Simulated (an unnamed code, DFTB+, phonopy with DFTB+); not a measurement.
# TaRu (Pm-3m): cheap methods against DFT phonons

What does a cheap method lose on the vibrations of TaRu (Pm-3m)?

Program: the unnamed code. Level of theory: DFT PBEsol, scalar-relativistic, plane waves, PAW (first level). Results are calculated unless marked as measured.

### Step 1. The structure

The structure is cubic, space group Pm-3m (No. 221). Conventional cell: a = 3.187 Å, b = 3.187 Å, c = 3.187 Å, α = 90.00°, β = 90.00°, γ = 90.00°. Nearest to Ta lie 8 Ru at 2.76 Å. Nearest to Ru lie 8 Ta at 2.76 Å. Farther neighbours are not listed.

### Step 2. A first look

A cheap run with smearing and empty bands tells whether the crystal has a gap, which sets the smearing width and the k meshes later on.

Contents of input.yaml:

```yaml
crystal:
  lattice:
    - [3.187, 0.0, 0.0]
    - [0.0, 3.187, 0.0]
    - [0.0, 0.0, 3.187]
  atoms:
    - { symbol: Ta, position: [0.5, 0.5, 0.5] }
    - { symbol: Ru, position: [0.0, 0.0, 0.0] }
kpoints:
  mp_grid: { grid: [6, 6, 6] }
hamiltonian:
  xc: pbesol
scf:
  occupations: { method: gaussian, width: 0.1 }
output:
  forces: true
  stress: true
  eigenvalues: true
```

Run with:

```console
$ dft run input.yaml --threads 2 --pin off --max-ram 5120MiB --backend cpu --events-out ev --progress --plain --runs-dir out
```

Numbers of over 12 decimals in the logs are rounded to 6 here.

What it wrote:

```text
Engine: dft, x86_64-unknown-linux-gnu
Pseudopotentials: kind: paw
Pseudopotential: Ta, paw, valence charge 13, recommended cutoff 420 eV (normal), Ta.paw
Pseudopotential: Ru, paw, valence charge 16, recommended cutoff 420 eV (normal), Ru.paw
Functional definition: PBEsol
  exchange = pbesol_x
  correlation = pbesol_c
Crystal: 2 atoms, lattice volume = 32.370 Å³
Basis set: ecut = 420 eV, 619 PW (Γ), exchange–correlation on 48×48×48 points (8 copies of the dense FFT grid, shifted against one another)
Bands: 19, of which v1, the nominal top of the filled ones, is band 15 counted from 1 (14 counted from 0)
Symmetry: 48 space group operations
Space group: Pm-3m (ITA 221), of the structure as read, at distance tolerance 3.2e-5 Å
k-points: 20 of 216
Non-local potential: Ta, projectors of the file, l = 0: 3, l = 1: 2, l = 2: 2, l = 3: 1
Non-local potential: Ru, projectors of the file, l = 0: 3, l = 1: 2, l = 2: 2, l = 3: 1
[...]
E_ewald      = -3477.821154
  E_core_change = 0.466942  (= ΣΔE_core)
  E_smearing   = -0.018425  (= −TS)
  E_closure    = 0.000000  (closes the sum)
  Σ components = -15623.478468   (vs F -15623.478468, Δ=0.00e0)
--- Forces (eV/Å), atoms counted from 1 ---
  atom   1  Ta     0.00000000     0.00000000    -0.00000000
  atom   2  Ru    -0.00000000     0.00000000     0.00000000
  max |Σ_I F_I| component: 7.49e-30 eV/Å
--- Stress (GPa, compression-positive) ---
      -11.059926       0.000000       0.000000
        0.000000     -11.059926       0.000000
        0.000000       0.000000     -11.059926
  P = ⅓ Tr σ = -11.0599 GPa (-110.599 kbar)
--- Band table (eV; the first three rows and the last of 20) ---
  k-point 0: bands = [... 11 lower, 18.5908, 18.5908, 18.5908, 21.9109, 21.9109, 24.9284, 24.9284, 24.9284]
  k-point 1: bands = [... 11 lower, 18.5468, 18.5468, 18.7855, 21.2495, 22.1302, 23.4269, 23.4269, 24.5307]
  k-point 2: bands = [... 11 lower, 18.5347, 18.5347, 19.2575, 19.7539, 21.6390, 21.6390, 22.1975, 23.6774]
  k-point 19: bands = [... 11 lower, 17.9994, 17.9994, 17.9994, 20.6347, 20.6347, 25.1344, 25.1344, 27.7888]
[key lines of the parts left out:]
SCF converged after 6 iterations
Free energy (F): -15623.478468 eV
Fermi energy:    20.874823 eV
```

The job ended after 0.81 s (2 threads of AMD EPYC 7R13 (Zen 3), shared host; peak memory 0.35 GiB; 1.2 s of CPU time).

Numbers from this step:

* pressure: -11.06 GPa
* volume per atom: 16.19 Å³
* gap on the k-mesh: 0 eV

No gap opens on this mesh, so smearing is kept; the start stands at -11 GPa.

### Step 3. Rough relaxation

The start is far from rest, so a first relaxation with loose thresholds takes it most of the way.

input.yaml, as its differences from that of step 2:

```diff
@@ -18 +18,6 @@
   eigenvalues: true
+relax:
+  adjacent_minimum: "off"
+  f_tol: 0.05
+  max_steps: 80
+  cell: { stress_tol: 0.5 }
```

What it wrote:

```text
[...]
Crystal: 2 atoms, lattice volume = 32.370 Å³
Basis set: ecut = 420 eV, 619 PW (Γ), exchange–correlation on 48×48×48 points (8 copies of the dense FFT grid, shifted against one another)
Bands: 19, of which v1, the nominal top of the filled ones, is band 15 counted from 1 (14 counted from 0)
Symmetry: 48 space group operations
[...]
k-points: 20 of 216
[...]
SCF iter   1: F=—  HF=-15623.486692 eV  |F-HF|=—  |Δ(HF+E_count)|=         —  Δρ=1.36e-2  dr2=8.96e-2  ethr=1.77e-3  ⟨swp⟩=5.2  Hψ=1602  notcnv=0
[...]
SCF iter   6: F=-15623.478468 eV  HF=-15623.478468 eV  |F-HF|=3.92e-9  |Δ(HF+E_count)|=   2.36e-8  Δρ=3.95e-6  dr2=5.14e-9  ethr=3.45e-10  ⟨swp⟩=5.2  Hψ=1595  notcnv=0
SCF 1 converged in 6 iterations: F = -15623.478468 eV  dr2 = 5.14e-9
[...]
--- Stress (GPa, compression-positive) ---
        0.161202      -0.000000       0.000000
       -0.000000       0.161202      -0.000000
        0.000000      -0.000000       0.161202
  P = ⅓ Tr σ = 0.1612 GPa (1.612 kbar)
--- Band table (eV; the first three rows and the last of 20) ---
  k-point 0: bands = [... 11 lower, 19.5738, 19.5738, 19.5738, 23.0852, 23.0852, 26.3123, 26.3123, 26.3123]
  k-point 1: bands = [... 11 lower, 19.5284, 19.5284, 19.7798, 22.3657, 23.3277, 24.6973, 24.6973, 25.8787]
  k-point 2: bands = [... 11 lower, 19.5217, 19.5217, 20.2804, 20.7590, 22.7932, 22.7932, 23.4419, 24.9533]
  k-point 19: bands = [... 11 lower, 18.9749, 18.9749, 18.9749, 21.7596, 21.7596, 26.5271, 26.5271, 29.2683]
--- Relaxed structure (4 steps of the walk, 3 accepted, 1 SCFs on fresh bases) ---
  F+E_penalty+E_count = -15623.52902441 eV   max|allowed force component| = 1.118e-30 eV/Å   (the final SCF, on the basis selected at the relaxed cell)
  cell:  # Å, volume = 30.9455 Å³
    - [3.139538, 0, 0]
    - [0, 3.139538, 0]
    - [0, 0, 3.139538]
  atoms:
    - { symbol: Ta, position: [0.5, 0.5, 0.5] }
    - { symbol: Ru, position: [0, 0, 0] }
[key lines of the parts left out:]
SCF converged after 6 iterations
Free energy (F): -15623.529024 eV
Fermi energy:    22.009551 eV
```

It took 3 s on 2 threads; peak memory 0.36 GiB; 4.9 s of CPU time.

Relaxation path:

| step | energy less that of the first step (eV) | largest force component (eV/Å) | pressure (GPa) | volume (Å³) |
| --- | --- | --- | --- | --- |
| 1 | 0.0000 | 0.0000 | -11.06 | 32.37 |
| 2 | 0.2695 | 0.0000 | 36.52 | 27.86 |
| 3 | -0.0494 | 0.0000 | -2.03 | 31.20 |
| 4 | -0.0510 | 0.0000 | 0.16 | 30.95 |
| 5* | -0.0506 | 0.0000 | 0.16 | 30.95 |

Relaxation steps marked * repeat the geometry before them on a plane-wave basis chosen anew for their cell, so energy and pressure can jump there. Relaxation step 2 was tried and not accepted.

Forces are held to the 48 operations that the run works with; a distortion that breaks them can't arise in this run.

```csv
"conventional cell, symmetrised",before,after,change
a (Å),3.187,3.140,-1.5 %
b (Å),3.187,3.140,-1.5 %
c (Å),3.187,3.140,-1.5 %
volume (Å³/atom),16.19,15.47,-4.4 %
```

The relaxed structure:

```cif
data_structure
_symmetry_space_group_name_H-M 'P 1'
_symmetry_Int_Tables_number 1
_cell_length_a 3.1395
_cell_length_b 3.1395
_cell_length_c 3.1395
_cell_angle_alpha 90.000
_cell_angle_beta 90.000
_cell_angle_gamma 90.000
_cell_volume 30.95
loop_
_atom_site_label
_atom_site_type_symbol
_atom_site_fract_x
_atom_site_fract_y
_atom_site_fract_z
_atom_site_occupancy
Ta1 Ta 0.50000 0.50000 0.50000 1
Ru2 Ru 0.00000 0.00000 0.00000 1
```

Worked out from the results:

| Item | Value |
| --- | --- |
| pressure | 0.1612 GPa |
| volume per atom | 15.47 Å³ |

### Step 4. Relaxation

Harmonic phonons need atoms free of forces, and the cell at zero pressure is wanted, so the reference level first brings cell and atoms to rest.

input.yaml, the sections that differ from step 3:

```yaml
crystal:
  lattice:
    - [3.1395377553, 0.0, 0.0]
    - [0.0, 3.1395377553, 0.0]
    - [0.0, 0.0, 3.1395377553]
  atoms:
    - { symbol: Ta, position: [0.5, 0.5, 0.5] }
    - { symbol: Ru, position: [0.0, 0.0, 0.0] }
kpoints:
  mp_grid: { grid: [12, 12, 12] }
relax:
  adjacent_minimum: "off"
  f_tol: 0.005
  max_steps: 80
  cell: { stress_tol: 0.05 }
# hamiltonian, scf, output: as in step 3
```

What it wrote:

```text
[...]
Crystal: 2 atoms, lattice volume = 30.945 Å³
Basis set: ecut = 420 eV, 619 PW (Γ), exchange–correlation on 48×48×48 points (8 copies of the dense FFT grid, shifted against one another)
Bands: 19, of which v1, the nominal top of the filled ones, is band 15 counted from 1 (14 counted from 0)
Symmetry: 48 space group operations
[...]
k-points: 84 of 1728
[...]
SCF iter   1: F=—  HF=-15623.530779 eV  |F-HF|=—  |Δ(HF+E_count)|=         —  Δρ=1.36e-2  dr2=8.48e-2  ethr=1.77e-3  ⟨swp⟩=5.1  Hψ=6762  notcnv=0
[...]
SCF iter   6: F=-15623.522407 eV  HF=-15623.522407 eV  |F-HF|=3.33e-9  |Δ(HF+E_count)|=   2.21e-8  Δρ=3.33e-6  dr2=4.19e-9  ethr=3.45e-10  ⟨swp⟩=5.2  Hψ=6287  notcnv=0
SCF 1 converged in 6 iterations: F = -15623.522407 eV  dr2 = 4.19e-9
[...]
relax step   1: F+E_penalty+E_count = -15623.52240660 eV  Δ(F+E_penalty+E_count) = +0.000e0 eV  max|allowed force component| = 3.353e-30 eV/Å  Δτ_max = 0.0000 Å  P = +0.091 GPa  Ω = 30.945 Å³  (6 SCF iters, dr2 threshold 1.00e-7 eV, accepted)
[...]
relax step   2: F+E_penalty+E_count = -15623.52238595 eV  Δ(F+E_penalty+E_count) = +2.065e-5 eV  max|allowed force component| = 1.052e-30 eV/Å  Δτ_max = 0.0000 Å  P = -0.186 GPa  Ω = 30.977 Å³  energy of the carried Pulay correction = -1.130e-5 eV  (6 SCF iters, dr2 threshold 2.09e-8 eV, rejected (line search))
[...]
relax step   4: F+E_penalty+E_count = -15623.52240586 eV  Δ(F+E_penalty+E_count) = -1.819e-12 eV  max|allowed force component| = 1.381e-30 eV/Å  Δτ_max = 0.0000 Å  P = +0.000 GPa  Ω = 30.956 Å³  stress off target by 1.40e-4 GPa  SCF on the basis re-selected at this cell (its energy is not comparable with the rows above)  (8 SCF iters)
basis re-selected at this cell: Δ(F+E_penalty+E_count) = -1.819e-12 eV, ΔP = +0.000 GPa vs the last step (what re-selecting the basis moved, of the pressure what is left beyond the Pulay correction that the steps carried, after the strain that the cell walked since its last selection, with what the two solves' SCF thresholds leave and, on support functions, any second-order correction that the steps lacked; it is no  [...]
SCF converged after 8 iterations
Free energy (F): -15623.522406 eV
[...]
Internal energy: -15623.505567 eV  (E = F + TS)
E sigma→0 (E₀):  -15623.513987 eV
Entropy (-TS):   -0.016838 eV (-8.419 meV/atom)
Fermi energy:    22.066577 eV
[...]
--- Stress (GPa, compression-positive) ---
        0.000140       0.000000       0.000000
        0.000000       0.000140       0.000000
        0.000000      -0.000000       0.000140
  P = ⅓ Tr σ = 0.0001 GPa (0.001 kbar)
--- Band table (eV; the first three rows and the last of 84) ---
  k-point 0: bands = [... 11 lower, 19.5771, 19.5771, 19.5771, 23.0822, 23.0822, 26.3015, 26.3015, 26.3015]
  k-point 1: bands = [... 11 lower, 19.5629, 19.5629, 19.6303, 22.8906, 23.1498, 25.7474, 25.7474, 26.1862]
  k-point 2: bands = [... 11 lower, 19.5320, 19.5320, 19.7837, 22.3619, 23.3252, 24.6867, 24.6867, 25.8672]
  k-point 83: bands = [... 11 lower, 18.9658, 18.9658, 18.9658, 21.7738, 21.7738, 26.5092, 26.5092, 29.2628]
--- Relaxed structure (3 steps of the walk, 2 accepted, 1 SCFs on fresh bases) ---
[...]
cell:  # Å, volume = 30.9559 Å³
    - [3.139891, 0, 0.0]
    - [0, 3.139891, 0.0]
    - [0.0, 0.0, 3.139891]
  atoms:
    - { symbol: Ta, position: [0.5, 0.5, 0.5] }
    - { symbol: Ru, position: [0, 0, 0] }
```

Wall time 6 s (2 threads); peak memory 0.4 GiB.

Little changed from the start: no atom moved by 0.005 Å and no cell edge by 0.1 %.

Worked out from the results:

| Quantity | Value |
| --- | --- |
| pressure | 1.40e-4 GPa |
| volume per atom | 15.48 Å³ |

### Step 5. Tight relaxation

Linear response wants forces and stress near zero, so the relaxation is tightened. Mesh or smearing change with it, which can move the cell a little.

Contents of input.yaml:

```yaml
crystal:
  lattice:
    - [3.1398906875, 0.0, 0.0]
    - [0.0, 3.1398906875, 0.0]
    - [0.0, 0.0, 3.1398906875]
  atoms:
    - { symbol: Ta, position: [0.5, 0.5, 0.5] }
    - { symbol: Ru, position: [0.0, 0.0, 0.0] }
kpoints:
  mp_grid: { grid: [12, 12, 12] }
hamiltonian:
  xc: pbesol
scf:
  occupations: { method: methfessel_paxton, width: 0.15 }
output:
  forces: true
  stress: true
  eigenvalues: true
  write_density: true
  write_potential: true
  elf: true
  volumetric_format: npy
relax:
  adjacent_minimum: "off"
  f_tol: 0.001
  max_steps: 60
  cell: { stress_tol: 0.01 }
```

What it wrote:

```text
[...]
Crystal: 2 atoms, lattice volume = 30.956 Å³
Basis set: ecut = 420 eV, 619 PW (Γ), exchange–correlation on 48×48×48 points (8 copies of the dense FFT grid, shifted against one another)
Bands: 19, of which v1, the nominal top of the filled ones, is band 15 counted from 1 (14 counted from 0)
Symmetry: 48 space group operations
[...]
k-points: 84 of 1728
[...]
SCF iter   1: F=—  HF=-15623.522946 eV  |F-HF|=—  |Δ(HF+E_count)|=         —  Δρ=1.36e-2  dr2=8.53e-2  ethr=1.77e-3  ⟨swp⟩=5.0  Hψ=6672  notcnv=0
[...]
SCF iter   6: F=-15623.514620 eV  HF=-15623.514620 eV  |F-HF|=2.87e-9  |Δ(HF+E_count)|=   2.55e-8  S|Δr|=    0.00e0  Δρ=3.14e-6  dr2=3.63e-9  ethr=3.45e-10  ⟨swp⟩=8.5  Hψ=9986  notcnv=0
the search or the solves at the SCF's close seem to have found levels that the self-consistency loop had missed (the run counts 1). By its estimate they hold under 1e-12 electrons; where the run keeps them, the occupations were computed again with them
SCF 1 converged in 6 iterations: F = -15623.514620 eV  dr2 = 3.63e-9
[...]
relax step   1: F+E_penalty+E_count = -15623.51461973 eV  Δ(F+E_penalty+E_count) = +0.000e0 eV  max|allowed force component| = 1.979e-29 eV/Å  Δτ_max = 0.0000 Å  P = -0.050 GPa  Ω = 30.956 Å³  (6 SCF iters, dr2 threshold 1.00e-7 eV, accepted)
[...]
relax step   2: F+E_penalty+E_count = -15623.51462310 eV  Δ(F+E_penalty+E_count) = -3.366e-6 eV  max|allowed force component| = 7.889e-30 eV/Å  Δτ_max = 0.0000 Å  P = +0.102 GPa  Ω = 30.939 Å³  energy of the carried Pulay correction = +6.156e-6 eV  (4 SCF iters, dr2 threshold 6.15e-9 eV, rejected (line search))
[...]
relax step   4: F+E_penalty+E_count = -15623.51462263 eV  Δ(F+E_penalty+E_count) = -1.819e-12 eV  max|allowed force component| = 1.367e-29 eV/Å  Δτ_max = 0.0000 Å  P = -0.000 GPa  Ω = 30.950 Å³  stress off target by 1.31e-5 GPa  SCF on the basis re-selected at this cell (its energy is not comparable with the rows above)  (5 SCF iters)
[...]
SCF converged after 5 iterations
Stability not checked: this state was not tested for a lower state beside it, because cold or Methfessel-Paxton smearing, or corrected tetrahedra, fill the levels in a way that the test cannot read (fill_not_monotonic; see scf.lower_state_search)
Free energy (F): -15623.514623 eV
[...]
Internal energy: -15623.511727 eV  (E = F + TS)
E sigma→0 (E₀):  -15623.513899 eV
Entropy (-TS):   -0.002895 eV (-1.448 meV/atom)
Fermi energy:    22.074394 eV
[...]
--- Stress (GPa, compression-positive) ---
       -0.000013       0.000000      -0.000000
        0.000000      -0.000013      -0.000000
        0.000000      -0.000000      -0.000013
  P = ⅓ Tr σ = -0.0000 GPa (-0.000 kbar)
--- Band table (eV; the first three rows and the last of 84) ---
  k-point 0: bands = [... 11 lower, 19.5811, 19.5811, 19.5811, 23.0868, 23.0868, 26.3066, 26.3066, 26.3066]
  k-point 1: bands = [... 11 lower, 19.5668, 19.5668, 19.6343, 22.8951, 23.1544, 25.7525, 25.7525, 26.1913]
  k-point 2: bands = [... 11 lower, 19.5359, 19.5359, 19.7877, 22.3663, 23.3299, 24.6915, 24.6915, 25.8722]
  k-point 83: bands = [... 11 lower, 18.9695, 18.9695, 18.9695, 21.7785, 21.7785, 26.5143, 26.5143, 29.2690]
--- Relaxed structure (3 steps of the walk, 2 accepted, 1 SCFs on fresh bases) ---
[...]
cell:  # Å, volume = 30.9503 Å³
    - [3.139700, 0, 0.0]
    - [0, 3.139700, 0.0]
    - [0.0, 0.0, 3.139700]
  atoms:
    - { symbol: Ta, position: [0.500000, 0.500000, 0.500000] }
    - { symbol: Ru, position: [0, 0, 0] }
```

Elapsed: 5.5 s, on 2 threads; peak memory 0.43 GiB; 9.8 s of CPU time.

Little changed from the start: no atom moved by 0.005 Å and no cell edge by 0.1 %.

Numbers from this step:

```
pressure : -1.31e-5 GPa
```

The pressure is down to 1.3e-5 GPa, small enough for phonons.

(Part 1 of 3 ends here.)

[Host names and launcher messages were left out of these logs when they were recorded.]

[Logs are printed without paths, hosts, clocks, repeated set-up lines and the standing remarks that a program may print on its own settings, such as how far it seeks lower states.]

[Hosts, paths, dates, database ids (printed as entryN), source tags and the programs' standing remarks are cut or masked in the printed files.]
